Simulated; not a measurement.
# WS2 (Tungstenite): a band-gap study from PBE to G0W0 at the band limit, part 3 of 3

The study climbs from cheap functionals to G0W0 on WS2 (Tungstenite) and then asks what each convergence step is worth.

Density functionals, hybrids, G0W0, plane waves, PAW. Known limits of the many-body steps: not at the basis limit; no spin-orbit coupling; coarse k mesh.

So far. Step 12 (G0W0, 6×6×2 mesh, 681 empty bands, screening to 200 eV): Against the run with 6×6×2 mesh, 316 empty bands, screening to 120 eV, the gap moves by +0.04 eV.

In doubt: masses and optical values from hybrid runs of this build are listed as unsure (step 13), which bears on the screening that GW takes from such a start.

## Step 13: G0W0@HSE06, 6×6×2 mesh, 316 empty bands, screening to 120 eV

The same correction from a different start measures what one shot leaves open. Bands and cutoff differ from the step before, so it is read against an earlier run that matches them.

This step: G0W0 on HSE06, plane waves, PAW.

File input.yaml:

```yaml
crystal:
  lattice:
    - [3.1532, 0.0, 0.0]
    - [-1.5766, 2.7307513032, 0.0]
    - [0.0, 0.0, 12.323]
  atoms:
    - { symbol: W, position: [0.3333333333, 0.6666666667, 0.25] }
    - { symbol: W, position: [0.6666666667, 0.3333333333, 0.75] }
    - { symbol: S, position: [0.3333333333, 0.6666666667, 0.6225] }
    - { symbol: S, position: [0.6666666667, 0.3333333333, 0.1225] }
    - { symbol: S, position: [0.3333333333, 0.6666666667, 0.8775] }
    - { symbol: S, position: [0.6666666667, 0.3333333333, 0.3775] }
kpoints:
  mp_grid: { grid: [6, 6, 2] }
hamiltonian:
  xc: hse06
scf:
  occupations: { method: fixed }
gw:
  n_empty_bands: 316
  ecut_chi: 120
  qp_bands: [v2, c2]
  qp_kpoints: band_edges
  screening: { model: contour_deformation }
```

Command:

```console
$ dft run input.yaml --threads 2 --pin off --max-ram 92160MiB --backend cuda --events-out ev --progress --plain --runs-dir out --devices 1 --max-vram 13GiB  # rebuilt from the run's record
```

Numbers of over 12 decimals in the logs are rounded to 6 here.

The program printed:

```text
GPUs: using 1 of 1 available (devices: 1).
[...]
GPU FFT provider: cuFFT
GPU libraries: cuBLAS 13.8.2, cuFFT 12.4.0, cuSOLVER 12.3.4
Crystal: 6 atoms, lattice volume = 106.108 Å³
Basis set: ecut = 420 eV, 2057 PW (Γ)
Bands: 32, of which v1, the nominal top of the filled ones, is band 26 counted from 1 (25 counted from 0)
Symmetry: 24 space group operations
[...]
k-points: 14 of 72
[...]
1    27     14.4405   -13.5780    -4.1431   -17.8610  0.7814    14.5806    14.5802  root
     1    28     14.4405   -13.5780    -4.1431   -17.8610  0.7814    14.5806    14.5802  root
[...]
13    25     10.7592   -18.7454     0.5311   -18.2321  0.7847    10.7770    10.7770  root
    13    26     10.7592   -18.7454     0.5311   -18.2321  0.7847    10.7770    10.7770  root
    13    27     13.2163   -15.6030    -3.7430   -19.5286  0.7826    13.3992    13.3989  root
    13    28     13.2163   -15.6030    -3.7430   -19.5286  0.7826    13.3992    13.3989  root
[key lines of the parts left out:]
Free energy (F): -24386.849043 eV
Fermi energy:    11.446487 eV
```

Wall time 38 s (1 × NVIDIA H100 80GB HBM3 (shared by 6 runs) with 2 threads of AMD EPYC 7R13 (Zen 3), shared host); peak memory 1.8 GiB.

This step gave:

| Property | Result |
| --- | --- |
| bands summed | 342 |
| RPA ε∞ on this mesh (eigenvalues) | 4.980, 11.17, 11.17 |
| plane waves in the screening matrix | 317 |
| G0W0 gap on the mesh | 1.551 eV |
| k of the valence top | 0, 0, 0 |
| k of the conduction bottom | 0.1667, 0.1667, 0 |
| starting gap on the mesh | 1.501 eV |
| least direct G0W0 gap on the computed points | 2.490 eV |

Against the run with 6×6×2 mesh, 316 empty bands, screening to 120 eV on PBE, the gap moves by +0.20 eV, while the start moved by +0.52 eV.

## Step 14: G0W0@PBE, 6×6×2 mesh, 316 empty bands, screening to 120 eV, plasmon pole

A plasmon pole stands in for the full frequency dependence of the screening; this run shows what that costs in accuracy.

This step: G0W0 on PBE, plane waves, PAW.

Edit input.yaml of step 13 so:

```diff
@@ -15,3 +15,3 @@
 hamiltonian:
-  xc: hse06
+  xc: pbe
 scf:
@@ -23,2 +23,2 @@
   qp_kpoints: band_edges
-  screening: { model: contour_deformation }
+  screening: { model: godby_needs }
```

The program printed:

```text
GPUs: using 1 of 1 available (devices: 1).
[...]
GPU FFT provider: cuFFT
GPU libraries: cuBLAS 13.8.2, cuFFT 12.4.0, cuSOLVER 12.3.4
Crystal: 6 atoms, lattice volume = 106.108 Å³
Basis set: ecut = 420 eV, 2057 PW (Γ)
Bands: 32, of which v1, the nominal top of the filled ones, is band 26 counted from 1 (25 counted from 0)
Symmetry: 24 space group operations
[...]
k-points: 14 of 72
[...]
1    28     14.0758   -13.7199    -4.1979   -18.3391  0.7899    14.4977    14.4971  root
[...]
13    25     11.1204   -18.8566     0.5773   -18.0821  0.7898    10.9231    10.9233  root
    13    26     11.1204   -18.8566     0.5773   -18.0821  0.7898    10.9231    10.9233  root
    13    27     13.0734   -15.7503    -3.8159   -19.9259  0.7916    13.4337    13.4331  root
    13    28     13.0734   -15.7503    -3.8159   -19.9259  0.7916    13.4337    13.4331  root
[key lines of the parts left out:]
SCF converged after 6 iterations
Free energy (F): -24382.740073 eV
Fermi energy:    11.772355 eV
```

Elapsed: 31 s, on 1 × NVIDIA H100 80GB HBM3 (shared by 6 runs) with 2 threads; peak memory 1.9 GiB; 33 s of CPU time.

Numbers from this step:

```
bands summed                                 : 342
plasmon-pole fit frequency                   : 25.99 eV
RPA ε∞ on this mesh (eigenvalues)            : 5.922, 13.98, 13.98
plane waves in the screening matrix          : 317
G0W0 gap on the mesh                         : 1.355 eV
k of the valence top                         : 0, 0, 0
k of the conduction bottom                   : 0.1667, 0.1667, 0
starting gap on the mesh                     : 0.9775 eV
least direct G0W0 gap on the computed points : 2.371 eV
```

Against the run with 6×6×2 mesh, 316 empty bands, screening to 120 eV, the gap moves by +0.006 eV.

## Step 15: G0W0@PBE, 6×6×2 mesh, 316 empty bands, screening to 120 eV, hard PAW files

Other atomic data (hard PAW) test the pseudisation: the cutoff goes from 420 to 760 eV and the valence electrons from 52 to 80, which opens shells that were frozen.

Edit input.yaml of step 14 so:

```diff
@@ -16,2 +16,3 @@
   xc: pbe
+  pseudopotentials: { kind: paw, source: dft }
 scf:
@@ -23,2 +24,2 @@
   qp_kpoints: band_edges
-  screening: { model: godby_needs }
+  screening: { model: contour_deformation }
```

The program printed:

```text
GPUs: using 1 of 1 available (devices: 1).
[...]
GPU FFT provider: cuFFT
GPU libraries: cuBLAS 13.8.2, cuFFT 12.4.0, cuSOLVER 12.3.4
Crystal: 6 atoms, lattice volume = 106.108 Å³
Basis set: ecut = 760 eV, 5029 PW (Γ)
Bands: 48, of which v1, the nominal top of the filled ones, is band 40 counted from 1 (39 counted from 0)
Symmetry: 24 space group operations
[...]
k-points: 14 of 72
[...]
1    42     15.6286   -13.7400    -4.2431   -18.3560  0.7575    16.0038    16.0015  root
[...]
13    39     12.6740   -18.8813     0.5968   -18.0990  0.7601    12.4882    12.4885  root
    13    40     12.6740   -18.8813     0.5968   -18.0990  0.7601    12.4882    12.4885  root
    13    41     14.6271   -15.7636    -3.8573   -19.9327  0.7583    14.9402    14.9389  root
    13    42     14.6271   -15.7636    -3.8573   -19.9327  0.7583    14.9402    14.9389  root
[key lines of the parts left out:]
SCF converged after 9 iterations
Free energy (F): -39375.321506 eV
Fermi energy:    13.324740 eV
```

Wall time 29 s (1 × NVIDIA H100 80GB HBM3 (shared by 6 runs) with 2 threads); peak memory 1.9 GiB; 31 s of CPU time.

This step gave:

- bands summed: 356
- RPA ε∞ on this mesh (eigenvalues): 5.921, 13.99, 13.99
- plane waves in the screening matrix: 317
- G0W0 gap on the mesh: 1.348 eV
- k of the valence top: 0, 0, 0
- k of the conduction bottom: 0.1667, 0.1667, 0
- starting gap on the mesh: 0.9785 eV
- least direct G0W0 gap on the computed points: 2.318 eV

Against the run with 6×6×2 mesh, 316 empty bands, screening to 120 eV, the gap moves by −0.001 eV.

## Step 16: G0W0@r2SCAN, 6×6×2 mesh, 316 empty bands, screening to 120 eV

This step: G0W0 on r2SCAN, plane waves, PAW.

Edit input.yaml of step 15 so:

```diff
@@ -15,4 +15,3 @@
 hamiltonian:
-  xc: pbe
-  pseudopotentials: { kind: paw, source: dft }
+  xc: r2scan
 scf:
```

The program printed:

```text
GPUs: using 1 of 1 available (devices: 1).
[...]
GPU FFT provider: cuFFT
GPU libraries: cuBLAS 13.8.2, cuFFT 12.4.0, cuSOLVER 12.3.4
Crystal: 6 atoms, lattice volume = 106.108 Å³
Basis set: ecut = 500 eV, 2685 PW (Γ), exchange–correlation on 96×96×360 points (64 copies of the dense FFT grid, shifted against one another)
Bands: 32, of which v1, the nominal top of the filled ones, is band 26 counted from 1 (25 counted from 0)
[...]
1    28     14.1026   -13.8003    -4.2188   -18.4317  0.7648    14.5179    14.5151  root
[...]
13    25     10.9497   -18.9731     0.5743   -18.3436  0.7674    10.8945    10.8945  root
    13    26     10.9497   -18.9731     0.5743   -18.3436  0.7674    10.8945    10.8945  root
    13    27     13.0315   -15.9690    -3.8305   -20.1881  0.7647    13.4220    13.4200  root
    13    28     13.0315   -15.9690    -3.8305   -20.1881  0.7647    13.4220    13.4200  root
[key lines of the parts left out:]
SCF converged after 7 iterations
Free energy (F): -24423.240844 eV
Fermi energy:    11.649686 eV
```

It took 24 s on 1 × NVIDIA H100 80GB HBM3 (shared by 6 runs) with 2 threads; peak memory 1.7 GiB; 32 s of CPU time.

This step gave:

```yaml
bands_summed: 342
rpa_eps_infinity_on_this_mesh_eigenvalues: 5.512, 12.92, 12.92
plane_waves_in_the_screening_matrix: 317
g0w0_gap_on_the_mesh: 1.419 eV
k_of_the_valence_top: 0, 0, 0
k_of_the_conduction_bottom: 0.1667, 0.1667, 0
starting_gap_on_the_mesh: 1.086 eV
least_direct_g0w0_gap_on_the_computed_points: 2.395 eV
```

Against the run with 6×6×2 mesh, 316 empty bands, screening to 120 eV on HSE06, the gap moves by −0.13 eV, while the start moved by −0.41 eV.

## Step 17: The ladder

Times are wall times on 1 × NVIDIA H100 80GB HBM3 (shared by 6 runs) with 2 threads of AMD EPYC 7R13 (Zen 3), shared host, good to a factor of about two. G0W0 rows are gaps on the mesh, lowered by the amount that the mesh misses the start's edges, a rough step that assumes the same correction there.

| level | gap (eV) | least direct gap (eV) | time |
| --- | --- | --- | --- |
| PBE | 0.98 | 1.84 | 6.5 s |
| LDA | 0.90 | 1.81 | 5.2 s |
| PBE+SOC | 0.93 | 1.65 | 12 s |
| r2SCAN | 1.09 | 1.97 | 8.7 s |
| HSE06 | 1.50 | 2.33 | 18 s |
| PBE0 | 2.16 | 2.99 | 26 s |
| DDH-PBE0 | 1.38 | 2.24 | 50 s |
| G0W0@PBE (111 empty bands) | 1.27 | - | 9.2 s |
| G0W0@PBE (316 empty bands) | 1.35 | - | 15 s |
| G0W0@PBE (681 empty bands) | 1.39 | - | 30 s |
| G0W0@HSE06 (316 empty bands) | 1.55 | - | 38 s |
| G0W0@PBE (316 empty bands, plasmon pole) | 1.36 | - | 31 s |
| G0W0@PBE (316 empty bands, hard PAW) | 1.35 | - | 29 s |
| G0W0@r2SCAN (316 empty bands) | 1.42 | - | 24 s |

## Step 18: Adding up the best estimate

| term | eV | running total (eV) |
| --- | --- | --- |
| G0W0 on the mesh, top rung | 1.387 | 1.387 |
| to the limit, by a line in one over the bands through the two top rungs | +0.035 | 1.422 |
| spin-orbit change, from PBE | −0.045 | 1.376 |

Changes that are not added in, each against a run with equal bands and cutoff:

| change | eV |
| --- | --- |
| start HSE06 | +0.20 |
| plasmon pole in place of full frequency | +0.01 |
| hard PAW files | −0.001 |
| start r2SCAN | +0.07 |

## Step 19: Results

```yaml
pbe_gap: 0.98 eV, indirect
hse06: 1.50 eV
pbe0: 2.16 eV
ddh_pbe0: 1.38 eV
g0w0_top_rung_on_the_mesh: 1.39 eV
best_estimate_g0w0_pbe_with_spin_orbit_change: 1.38 eV
gw_settings_of_the_top_rung: 6×6×2 mesh, 681 empty bands, screening to 200 eV
known_limits: one-shot GW, static lattice; one k mesh, untested; coarse k mesh
```

**Reading.** The best estimate for G0W0@PBE is 1.38 eV, indirect by PBE+SOC, against 0.93 eV at the start (both with spin-orbit coupling). The pair of rungs below gives a limit −0.02 eV away. Of the changes left open the largest, +0.20 eV, comes from starting at HSE06. Among the functionals DDH-PBE0 comes nearest: −0.04 eV from the estimate without its spin-orbit term (1.42 eV). HSE06 is about as near. That ranking leans on the start chosen for G0W0. The RPA ε∞ on the GW mesh averages 11.2 against 11.3 from perturbation theory, which takes a denser mesh of its own and holds the xc response as well. All runs took 5.9 min, 50 % of it in G0W0. The 6×6×2 mesh is coarse for this cell (its supercell is 19 Å along the shortest edge). The RPA ε∞ on it, from the PBE start, is 5.92 and 13.89; such meshes misread the long-range screening, most where the gap is narrow.

[Paths, hosts, dates, memory and timing lines, banners, echoed tables and standing remarks are left out of the program output.]

[Logs are printed without paths, hosts, clocks, repeated set-up lines and the standing remarks that a program may print on its own settings, such as how far it seeks lower states.]

[Runs of the session that timed out or met a known fault of the program may be left out.]

[Cells called generated may have been cut or substituted from an entry of the Crystallography Open Database or the Materials Project.]

[Hosts, paths, dates, database ids (printed as entryN), source tags and the programs' standing remarks are cut or masked in the printed files.]
